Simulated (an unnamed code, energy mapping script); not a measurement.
# YCo5: energy mapping under PBE, part 2 of 2

Aim: the exchange couplings of YCo5 from the energies of a few collinear orders, and the ordering temperature that they give.

PBE; plane waves, collinear spin, no spin–orbit coupling.

So far. Step 4 (Uncompensated ++−−− start in cell A (6 atoms)): The run ends ferromagnetic, not as typed: a moment turned or collapsed in the SCF or in the program's search for a lower state. Step 5 (Order 3: uncompensated +−++−, cell A of 6 atoms): The run ends ferromagnetic, not as typed: a moment turned or collapsed in the SCF or in the program's search for a lower state.

**6. Order 4: uncompensated +++−−, cell A of 6 atoms**

Reversing part of the moments probes the couplings between the two sets.

The input, input.yaml:

```yaml
crystal:
  lattice:
    - [0.0, 0.0, 3.976]
    - [4.942, 0.0, 0.0]
    - [-2.471, 4.279897546, 0.0]
  atoms:
    - { symbol: "Y", position: [0.0, 0.0, 0.0] }
    - { symbol: Co, position: [0.0, 0.333333333, 0.666666667], spin: 2.0 }
    - { symbol: Co, position: [0.0, 0.666666667, 0.333333333], spin: 2.0 }
    - { symbol: Co, position: [0.5, 0.5, 0.0], spin: 2.0 }
    - { symbol: Co, position: [0.5, 0.5, 0.5], spin: -2.0 }
    - { symbol: Co, position: [0.5, 0.0, 0.5], spin: -2.0 }
magnetization:
  spin_polarized: true
kpoints:
  mp_grid: { grid: [8, 7, 7] }
hamiltonian:
  xc: pbe
scf:
  occupations: { method: fermi_dirac, width: 0.1 }
output:
  eigenvalues: true
```

Command:

```bash
> dft run input.yaml --threads 4 --pin off --max-ram 14336MiB --backend cpu --events-out ev --progress --plain --runs-dir out
```

Numbers of over 12 decimals in the logs are rounded to 6 here.

The log of the run:

```text
[...]
Crystal: 6 atoms, lattice volume = 84.097 Å³
Basis set: ecut = 420 eV, 1675 PW (Γ)
Bands: 64, of which v1, the nominal top of the filled ones, is band 48 counted from 1 (47 counted from 0)
Symmetry: 8 space group operations
[...]
k-points: 80 of 392
[...]
Starting moments: Σ|m| = 10 μB on 5 of 6 sites
[...]
k-point 0 ↑: bands = [... 44 lower, 14.0369, 14.3108, 14.3108, 15.1559, 15.1559, 15.1629, 16.5730, 16.8164, ... 12 higher]
  k-point 1 ↑: bands = [... 44 lower, 14.0238, 14.2844, 14.2916, 14.8716, 14.9628, 15.1564, 15.4953, 16.7568, ... 12 higher]
  k-point 2 ↑: bands = [... 44 lower, 13.9878, 14.2242, 14.2264, 14.3433, 14.5012, 14.6769, 15.1576, 16.2147, ... 12 higher]
  k-point 79 ↓: bands = [... 44 lower, 15.6346, 15.7365, 15.9041, 16.0515, 16.0750, 16.4893, 16.5053, 16.7317, ... 12 higher]
[key lines of the parts left out:]
SCF converged after 20 iterations
Magnetization: 7.2156 μB (51.6078 up, 44.3922 down)
Free energy (F): -29480.216133 eV
Fermi energy:    15.642237 eV
```

The job ended after 33 s (4 threads of Arm Neoverse V1, shared host; peak memory 0.9 GiB; 2.1 min of CPU time).

The run ends ferromagnetic, not as typed: a moment turned or collapsed in the SCF or in the program's search for a lower state.

**7. Order 5: uncompensated +−+++, cell A of 6 atoms**

Reversing part of the moments probes the couplings between the two sets.

input.yaml, the sections that differ from step 6:

```yaml
crystal:
  lattice:
    - [0.0, 0.0, 3.976]
    - [4.942, 0.0, 0.0]
    - [-2.471, 4.279897546, 0.0]
  atoms:
    - { symbol: "Y", position: [0.0, 0.0, 0.0] }
    - { symbol: Co, position: [0.0, 0.333333333, 0.666666667], spin: 2.0 }
    - { symbol: Co, position: [0.0, 0.666666667, 0.333333333], spin: -2.0 }
    - { symbol: Co, position: [0.5, 0.5, 0.0], spin: 2.0 }
    - { symbol: Co, position: [0.5, 0.5, 0.5], spin: 2.0 }
    - { symbol: Co, position: [0.5, 0.0, 0.5], spin: 2.0 }
# magnetization, kpoints, hamiltonian, scf, output: as in step 6
```

The log of the run:

```text
[...]
Crystal: 6 atoms, lattice volume = 84.097 Å³
Basis set: ecut = 420 eV, 1675 PW (Γ)
Bands: 64, of which v1, the nominal top of the filled ones, is band 48 counted from 1 (47 counted from 0)
Symmetry: 12 space group operations
[...]
k-points: 40 of 392 (time reversal used)
[...]
Starting moments: Σ|m| = 10 μB on 5 of 6 sites
[...]
k-point 0 ↑: bands = [... 44 lower, 14.0369, 14.3108, 14.3108, 15.1559, 15.1559, 15.1628, 16.5730, 16.8164, ... 12 higher]
  k-point 1 ↑: bands = [... 44 lower, 14.0237, 14.2843, 14.2916, 14.8716, 14.9628, 15.1564, 15.4953, 16.7568, ... 12 higher]
  k-point 2 ↑: bands = [... 44 lower, 13.9878, 14.2242, 14.2264, 14.3433, 14.5011, 14.6769, 15.1576, 16.2147, ... 12 higher]
  k-point 39 ↓: bands = [... 44 lower, 15.7060, 15.7121, 15.8489, 15.9476, 16.1146, 16.3782, 16.5155, 16.7676, ... 12 higher]
[key lines of the parts left out:]
SCF converged after 18 iterations
Magnetization: 7.2156 μB (51.6078 up, 44.3922 down)
Free energy (F): -29480.216133 eV
Fermi energy:    15.642222 eV
```

Elapsed: 28 s, on 4 threads; peak memory 0.62 GiB.

The run ends ferromagnetic, not as typed: a moment turned or collapsed in the SCF or in the program's search for a lower state.

**8. Order 6: parallel, cell B of 12 atoms**

The parallel order again, as the reference for this cell.

The input, input.yaml:

```yaml
crystal:
  lattice:
    - [-4.942, 0.0, 0.0]
    - [-2.471, 4.279897546, 3.976]
    - [-2.471, 4.279897546, -3.976]
  atoms:
    - { symbol: "Y", position: [0.0, 0.0, 0.0] }
    - { symbol: "Y", position: [0.0, 0.5, 0.5] }
    - { symbol: Co, position: [0.666666667, 0.333333334, 0.333333334], spin: 2.0 }
    - { symbol: Co, position: [0.666666667, 0.833333333, 0.833333333], spin: 2.0 }
    - { symbol: Co, position: [0.333333333, 0.166666666, 0.166666666], spin: 2.0 }
    - { symbol: Co, position: [0.333333333, 0.666666667, 0.666666667], spin: 2.0 }
    - { symbol: Co, position: [0.5, 0.25, 0.75], spin: 2.0 }
    - { symbol: Co, position: [0.5, 0.75, 0.25], spin: 2.0 }
    - { symbol: Co, position: [0.5, 0.5, 0.0], spin: 2.0 }
    - { symbol: Co, position: [0.5, 0.0, 0.5], spin: 2.0 }
    - { symbol: Co, position: [0.0, 0.5, 0.0], spin: 2.0 }
    - { symbol: Co, position: [0.0, 0.0, 0.5], spin: 2.0 }
magnetization:
  spin_polarized: true
kpoints:
  mp_grid: { grid: [7, 7, 7] }
hamiltonian:
  xc: pbe
scf:
  occupations: { method: fermi_dirac, width: 0.1 }
output:
  eigenvalues: true
```

The log of the run:

```text
[...]
Crystal: 12 atoms, lattice volume = 168.195 Å³
Basis set: ecut = 420 eV, 3335 PW (Γ)
Bands: 128, of which v1, the nominal top of the filled ones, is band 96 counted from 1 (95 counted from 0)
Symmetry: 16 space group operations
[...]
k-points: 64 of 343
[...]
Starting moments: Σ|m| = 20 μB on 10 of 12 sites
[...]
k-point 0 ↑: bands = [... 92 lower, 14.3159, 14.3160, 14.3923, 14.5575, 15.0407, 15.1304, 15.1597, 15.1600, ... 28 higher]
  k-point 1 ↑: bands = [... 92 lower, 14.3210, 14.3214, 14.3786, 14.4314, 14.8743, 15.0148, 15.0741, 15.1032, ... 28 higher]
  k-point 2 ↑: bands = [... 92 lower, 14.2688, 14.3468, 14.3809, 14.5910, 14.5936, 14.6691, 14.8373, 15.0061, ... 28 higher]
  k-point 63 ↓: bands = [... 92 lower, 15.7698, 15.8040, 15.8756, 15.8943, 16.0543, 16.0629, 16.0883, 16.4082, ... 28 higher]
[key lines of the parts left out:]
SCF converged after 18 iterations
Magnetization: 14.3597 μB (103.1798 up, 88.8202 down)
Free energy (F): -58960.435144 eV
Fermi energy:    15.643564 eV
```

The job ended after 100 s (4 threads; peak memory 2.2 GiB; 6.5 min of CPU time).

The run ends ferromagnetic. For each magnetic atom its energy differs from the parallel run of the first cell by -0.33 meV, an error that one common reference would have brought in.

**9. Compensated ++−−+−−++− start in cell B (12 atoms)**

Reversing part of the moments probes the couplings between the two sets.

The input, input.yaml:

```yaml
crystal:
  lattice:
    - [-4.942, 0.0, 0.0]
    - [-2.471, 4.279897546, 3.976]
    - [-2.471, 4.279897546, -3.976]
  atoms:
    - { symbol: "Y", position: [0.0, 0.0, 0.0] }
    - { symbol: "Y", position: [0.0, 0.5, 0.5] }
    - { symbol: Co, position: [0.666666667, 0.333333334, 0.333333334], spin: 2.0 }
    - { symbol: Co, position: [0.666666667, 0.833333333, 0.833333333], spin: 2.0 }
    - { symbol: Co, position: [0.333333333, 0.166666666, 0.166666666], spin: -2.0 }
    - { symbol: Co, position: [0.333333333, 0.666666667, 0.666666667], spin: -2.0 }
    - { symbol: Co, position: [0.5, 0.25, 0.75], spin: 2.0 }
    - { symbol: Co, position: [0.5, 0.75, 0.25], spin: -2.0 }
    - { symbol: Co, position: [0.5, 0.5, 0.0], spin: -2.0 }
    - { symbol: Co, position: [0.5, 0.0, 0.5], spin: 2.0 }
    - { symbol: Co, position: [0.0, 0.5, 0.0], spin: 2.0 }
    - { symbol: Co, position: [0.0, 0.0, 0.5], spin: -2.0 }
magnetization:
  spin_polarized: true
kpoints:
  mp_grid: { grid: [7, 7, 7] }
hamiltonian:
  xc: pbe
scf:
  occupations: { method: fermi_dirac, width: 0.1 }
output:
  eigenvalues: true
```

The log of the run:

```text
Engine: dft, aarch64-unknown-linux-gnu
Pseudopotentials: kind: paw
Pseudopotential: Y, paw, valence charge 11, recommended cutoff 420 eV (normal), Y.paw
Pseudopotential: Co, paw, valence charge 17, recommended cutoff 420 eV (normal), Co.paw
Functional definition: PBE
  parameter kappa = 0.804
  parameter beta = 0.066725
  exchange = pbe_x(kappa = kappa, mu = beta*pi^2/3)
  correlation = pbe_c(beta = beta)
Crystal: 12 atoms, lattice volume = 168.195 Å³
Basis set: ecut = 420 eV, 3335 PW (Γ)
[...]
point 10 (-, 4.1e-1 eV away): F - F(close) = -1.633e-3 eV
  point 11 (-, 1.6e0 eV away): F - F(close) = -5.939e-3 eV
  point 12 (-, 6.6e0 eV away): F - F(close) = -1.505e-2 eV
  point 13 (-, 2.6e1 eV away): F - F(close) = +1.687e-2 eV
[...]
Starting moments: Σ|m| = 20 μB on 10 of 12 sites; this step starts from the density that it was given
[...]
spin=Collinear: Kerker preconditioning applied to the charge; magnetization (m = ρ↑ − ρ↓) channel mixes plain (no charge-response kernel on spin).
[...]
SCF 2 converged in 19 iterations: F = -58960.435144 eV  dr2 = 5.84e-8
[...]
```

Run time: 39 min. Hardware: 4 threads; peak memory 4.3 GiB.

The run was stopped unfinished when the time set aside for it ran out, so what it printed is not taken as a result.

**10. The fit**

Each energy difference is a sum of couplings weighted by the pairs that the order reverses. A few near shells are fitted to the differences by least squares. Energies are those extrapolated to zero occupation width, not the free energies F.

Energies from the parallel order of the same cell:

```csv
order,atoms,energy (meV a magnetic atom),moments (μB),moments kept as typed
parallel in cell A,6,0.00,1.57 to 1.60,yes
uncompensated ++−−− in cell A (typed; ended ferromagnetic),6,0.00,1.57 to 1.60,no
uncompensated +−++− in cell A (typed; ended ferromagnetic),6,0.00,1.57 to 1.60,no
uncompensated +++−− in cell A (typed; ended ferromagnetic),6,0.00,1.57 to 1.60,no
uncompensated +−+++ in cell A (typed; ended ferromagnetic),6,0.00,1.57 to 1.60,no
parallel in cell B,12,0.00,1.57 to 1.59,yes
```

No pair of orders in one cell converged with its signs kept, so no coupling can be fitted.

**11. Summary of results**

- couplings: not obtained

**Reading.** No pair of a parallel and an opposed order came out as typed: 1 of 7 runs did not finish, and those that did end ferromagnetic. That shows what these starts end on, not which order is the ground state.

[Logs and program files are shortened in this print: banners, set-up blocks, solver, clock and traceback lines can be left out without a mark of their own.]

[Logs are printed without paths, hosts, clocks, repeated set-up lines and the standing remarks that a program may print on its own settings, such as how far it seeks lower states.]

[Hosts, paths, dates, database ids (printed as entryN), source tags and the programs' standing remarks are cut or masked in the printed files.]

[Where a cell is said to come from a database of computed structures, the database is the Materials Project.]
